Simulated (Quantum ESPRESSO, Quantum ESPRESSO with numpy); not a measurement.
# Band extrema and thermoelectric coefficients of CdSe, part 6 of 6

How do electrons and holes move in CdSe? Find the band edges, their curvature and the transport coefficients against doping.

Quantum ESPRESSO 7.5; DFT LDA, scalar-relativistic, plane waves, GBRV ultrasoft pseudopotentials.

So far. Step 6 (Bands along a path): The path shows a direct gap of 0.36 eV (valence top at Γ, conduction bottom at Γ). Step 7 (Curvature at the band edges): The refined gap is 0.365 eV, within a few meV of the value on the ground-state mesh. The valence top is threefold here, which spin–orbit coupling would split.

## Step 8: Transport from the interpolated bands

Boltzmann transport with one relaxation time: doping only moves the chemical potential, and τ drops out of the Seebeck and Hall coefficients.

This step: DFT LDA, scalar-relativistic, plane waves, GBRV ultrasoft pseudopotentials (Quantum ESPRESSO with numpy post-processing).

This step gave:

```
hole density-of-states mass at 300 K     : 1.79 m_e, all valleys
electron density-of-states mass at 300 K : 0.0543 m_e, all valleys; rough where light
gap used                                 : 0.3646 eV
```

Rigid bands, constant relaxation time; rows that the mesh does not resolve are left out; x, y and z agree. Transport, by row:

```
T (K)  doping (cm^-3, + holes)  mu - E_VBM (eV)  S x (uV/K)  sigma/tau x (1/(Ω m s))  kappa_e/tau x (W/(m K s))  S² sigma/tau x (W/(m K² s))  R_H, B along z (cm³/C)  Lorenz number (1e-8 V²/K²)  conductivity mass (m_e)  minority/majority carriers  mean S with tau ~ 1/DOS (uV/K)
  300                 -3.00e20            1.416       -12.5                  2.96e19                    2.16e14                       4.61e9                 -0.0198                        2.43                    0.286                    3.20e-25                             2.4
  300                 -1.00e20            1.067       -17.5                  1.45e19                    1.07e14                       4.41e9                 -0.0616                        2.46                    0.195                    7.20e-19                             3.4
  300                 -3.00e19           0.7916       -24.6                  6.81e18                    4.99e13                       4.12e9                   -0.21                        2.44                    0.124                    1.00e-13                            -0.6
  300                  1.00e17           0.1654       752.2                  4.28e15                    7.95e10                       2.42e9                    70.6                        6.19                    0.659                      0.0014                          -407.1
  300                  1.00e18           0.1058       580.7                  4.21e16                    2.33e11                      1.42e10                    8.49                        1.84                     0.67                     1.40e-5                           493.4
  300                  3.00e18           0.0771       486.4                  1.26e17                    6.83e11                      2.99e10                    2.83                         1.8                    0.669                     1.60e-6                           434.1
  300                  1.00e19            0.045       383.3                  4.22e17                    2.28e12                      6.20e10                   0.843                         1.8                    0.668                     1.40e-7                           336.1
  300                  3.00e19           0.0139       290.3                  1.27e18                    6.92e12                      1.07e11                   0.276                        1.81                    0.664                     1.40e-8                           246.5
  300                  1.00e20          -0.0266       191.7                  4.29e18                    2.40e13                      1.58e11                  0.0794                        1.87                    0.657                    8.50e-10                           155.3
  300                  3.00e20          -0.0803       111.8                  1.28e19                    7.91e13                      1.60e11                  0.0251                        2.06                    0.659                    3.50e-11                            82.3
  300                  1.00e21          -0.1884        54.7                  4.04e19                    2.80e14                      1.21e11                 0.00671                        2.31                    0.698                    1.60e-13                            33.4
  600                 -3.00e20             1.41       -24.9                  2.94e19                    4.26e14                      1.82e10                 -0.0199                        2.42                    0.288                    8.60e-13                             4.2
  600                 -1.00e20            1.058       -34.7                  1.44e19                    2.10e14                      1.73e10                 -0.0623                        2.44                    0.196                     2.30e-9                             5.4
  600                 -3.00e19           0.7796       -49.6                  6.66e18                    9.44e13                      1.64e10                  -0.213                        2.36                    0.127                     1.70e-6                            -3.3
  600                 -1.00e19           0.5982       -81.3                  3.06e18                    4.03e13                      2.02e10                  -0.644                         2.2                   0.0922                     1.70e-4                           -15.3
  600                 -1.00e18           0.3866      -203.3                  4.48e17                    7.98e12                      1.85e10                   -5.72                        2.97                        -                       0.092                          -165.7
  600                 -1.00e17           0.3269        -214                  1.89e17                    1.04e13                       8.67e9                     -13                        9.16                        -                        0.76                          -243.6
  600                  1.00e17           0.3123      -188.7                  1.55e17                    1.21e13                       5.52e9                     -15                        13.1                        -                        0.77                            -264
  600                  1.00e18            0.262        92.5                  1.03e17                    1.77e13                       8.81e8                   -12.7                        28.7                        -                        0.12                          -338.8
  600                  3.00e18           0.2106         421                  1.49e17                    1.33e13                      2.64e10                  -0.769                        14.9                    0.577                       0.016                          -388.8
  600                  1.00e19           0.1484       450.6                  4.26e17                    8.67e12                      8.64e10                   0.633                        3.39                    0.663                      0.0015                          -215.7
  600                  3.00e19           0.0898       370.7                  1.26e18                    1.49e13                      1.73e11                   0.245                        1.98                    0.672                     1.60e-4                             161
  600                  1.00e20           0.0209       270.8                  4.18e18                    4.63e13                      3.06e11                  0.0738                        1.85                    0.675                     1.30e-5                           212.2
  600                  3.00e20          -0.0544       183.3                  1.24e19                    1.43e14                      4.17e11                  0.0238                        1.93                    0.681                     1.00e-6                           141.8
  600                  1.00e21          -0.1766       103.3                  3.97e19                    5.07e14                      4.24e11                  0.0065                        2.13                     0.71                     2.80e-8                            68.6
  900                 -1.00e20            1.044         -52                  1.41e19                    3.08e14                      3.83e10                 -0.0635                        2.42                    0.199                     4.90e-6                             5.9
  900                 -3.00e19           0.7596       -75.8                  6.40e18                    1.33e14                      3.67e10                  -0.219                        2.31                    0.132                     6.30e-4                            -7.8
  900                 -1.00e19           0.5743      -116.1                  2.88e18                    6.14e13                      3.88e10                  -0.647                        2.37                   0.0998                        0.02                             -49
  900                 -3.00e18           0.4539      -148.4                  1.33e18                    5.10e13                      2.93e10                   -1.56                        4.26                        -                        0.25                          -114.5
  900                 -1.00e18           0.4117      -141.1                  9.70e17                    6.04e13                      1.93e10                   -2.12                        6.92                        -                        0.63                          -145.4
  900                 -1.00e17           0.3933      -127.4                  8.48e17                    6.71e13                      1.38e10                   -2.36                         8.8                        -                        0.96                            -160
  900                  1.00e17           0.3893      -123.2                  8.24e17                    6.88e13                      1.25e10                   -2.41                        9.27                        -                        0.96                          -163.1
  900                  1.00e18           0.3722       -99.3                  7.34e17                    7.64e13                       7.23e9                   -2.57                        11.6                        -                        0.64                          -177.3
  900                  3.00e18           0.3395       -20.6                  6.16e17                    9.16e13                       2.63e8                   -2.58                        16.5                        -                         0.3                          -205.8
  900                  1.00e19           0.2687       246.5                  6.29e17                    9.70e13                      3.82e10                  -0.895                        17.1                        -                       0.053                          -264.6
  900                  3.00e19           0.1856       376.8                  1.30e18                    6.46e13                      1.84e11                   0.102                        5.53                    0.655                      0.0067                          -270.9
  900                  1.00e20           0.0874       317.7                  4.07e18                    8.09e13                      4.11e11                  0.0654                        2.21                    0.693                     5.80e-4                             7.7
  900                  3.00e20          -0.0126       231.5                  1.20e19                    2.10e14                      6.45e11                  0.0224                        1.94                    0.703                     5.30e-5                           152.2
  900                  1.00e21          -0.1554       143.2                  3.88e19                    7.14e14                      7.96e11                 0.00625                        2.05                    0.727                     2.50e-6                            97.8
```

Mean of the diagonal. Seebeck coefficient against p-type doping:

```
p-type doping (cm^-3)  300 K (μV/K)  600 K (μV/K)  900 K (μV/K)
               1.0e17           752          -189          -123
               1.0e18           581          92.5         -99.3
               3.0e18           486           421         -20.6
               1.0e19           383           451           246
               3.0e19           290           371           377
               1.0e20           192           271           318
               3.0e20           112           183           232
               1.0e21          54.7           103           143
```

Density of states against energy, zero at the valence-band maximum; read off at these points:

```
energy (eV)  density of states (states/eV/cell)
      -1.50                                1.98
      -1.44                                2.08
      -1.40                                1.94
      -1.30                                1.92
      -1.20                                1.93
      -1.10                                1.91
      -1.00                                1.95
      -0.90                                1.92
      -0.80                                1.65
      -0.70                                1.28
      -0.60                                1.04
      -0.50                               0.882
      -0.40                               0.722
      -0.30                               0.588
      -0.20                               0.452
      -0.10                               0.304
       0.00                               0.025
       0.10                                   0
       0.20                                   0
       0.30                                   0
       0.40                               0.001
       0.50                               0.002
       0.60                             0.00700
       0.70                             0.00800
       0.80                               0.005
       0.90                               0.011
       1.00                               0.009
       1.10                               0.026
       1.20                              0.0170
       1.30                               0.033
       1.40                              0.0310
       1.50                               0.054
       1.60                               0.056
       1.70                              0.0800
       1.80                               0.087
```

The hot, lightly doped rows show conduction by both carriers. Its onset is set by the gap, which a semilocal level does not get right.

Settings: bands on 20×20×20 points, 1607 star functions (5 a point), sums on 120×120×120; no shift of the gap.

The thermal density-of-states mass of electrons, 0.054 mₑ, differs from 0.037 mₑ from the curvature and the valley count: the sum on the mesh is rough for so light a band.

## Step 9: What came out

```json
{"gap": "0.365 eV, direct", "valence-band maximum": "Γ", "conduction-band minimum": "Γ", "electron masses (mₑ)": "0.0367, 0.0367, 0.0367", "hole masses along [100], from the top branch down (mₑ)": "0.58, 0.58, 0.0372", "hole masses along [111], from the top branch down (mₑ)": "1.26, 1.26, 0.035", "Seebeck coefficient at 300 K, p-type 1e19 cm⁻³ (x, y, z)": "383, 383, 383 µV/K"}
```

In words: CdSe has a direct gap of 0.36 eV at this level, from Γ to Γ, with conductivity masses of 0.037 mₑ (from the curvature) for electrons and 0.67 mₑ (thermal average) for holes. The conduction valley is nearly isotropic. It turns non-parabolic quickly (2.5 per eV), so the mass rises with filling. The valence top is 3-fold degenerate, so holes have several branches whose masses depend on direction. Spin–orbit coupling, left out here, would split a branch off, which lowers the hole density of states and the p-type Seebeck coefficient. At 1e20 cm⁻³ and 300 K the power factor over τ is larger for holes, by a factor of 36; equal relaxation times are assumed, which favours heavy bands. At low doping and high temperature, carriers excited across this gap cut the Seebeck coefficient and raise the Lorenz number. In a two-band k·p picture mₑ/m* = 1 + E_P/E_g, which gives a Kane energy of 10 eV: the mass scales with the gap, so a level that opens the gap makes the electrons heavier. Semilocal functionals usually give gaps that are too small, and light masses that are too light along with them. Spin–orbit coupling is left out, which can shift and split bands of the heavier elements.

Measured cost of this study's runs, whether or not they are used above (Quantum ESPRESSO's pw.x, LDA, CdSe, 2 atoms, cutoff 40 Ry), all on 4 MPI ranks of Arm Neoverse V1, shared host:

| run | k-mesh | dense mesh | runs | wall time |
| --- | --- | --- | --- | --- |
| SCF | 6×6×6 | – | 1 | 3.4 s |
| cell relaxation | 10×10×10 | – | 1 | 45 s |
| SCF | 10×10×10 | – | 1 | 11 s |
| states at fixed density | 20×20×20 | 20×20×20 | 1 | 45 s |
| bands at fixed density | – | – | 2 | 9.5 to 18 s each |

Each time is that of one step. Some steps read the files of earlier runs, which need not all be listed here.

[Launcher and loader lines and one remark on files are left out of these logs.]

[Logs are printed without paths, hosts, clocks, repeated set-up lines and the standing remarks that a program may print on its own settings, such as how far it seeks lower states.]

[Hosts, paths, dates, database ids (printed as entryN), source tags and the programs' standing remarks are cut or masked in the printed files.]
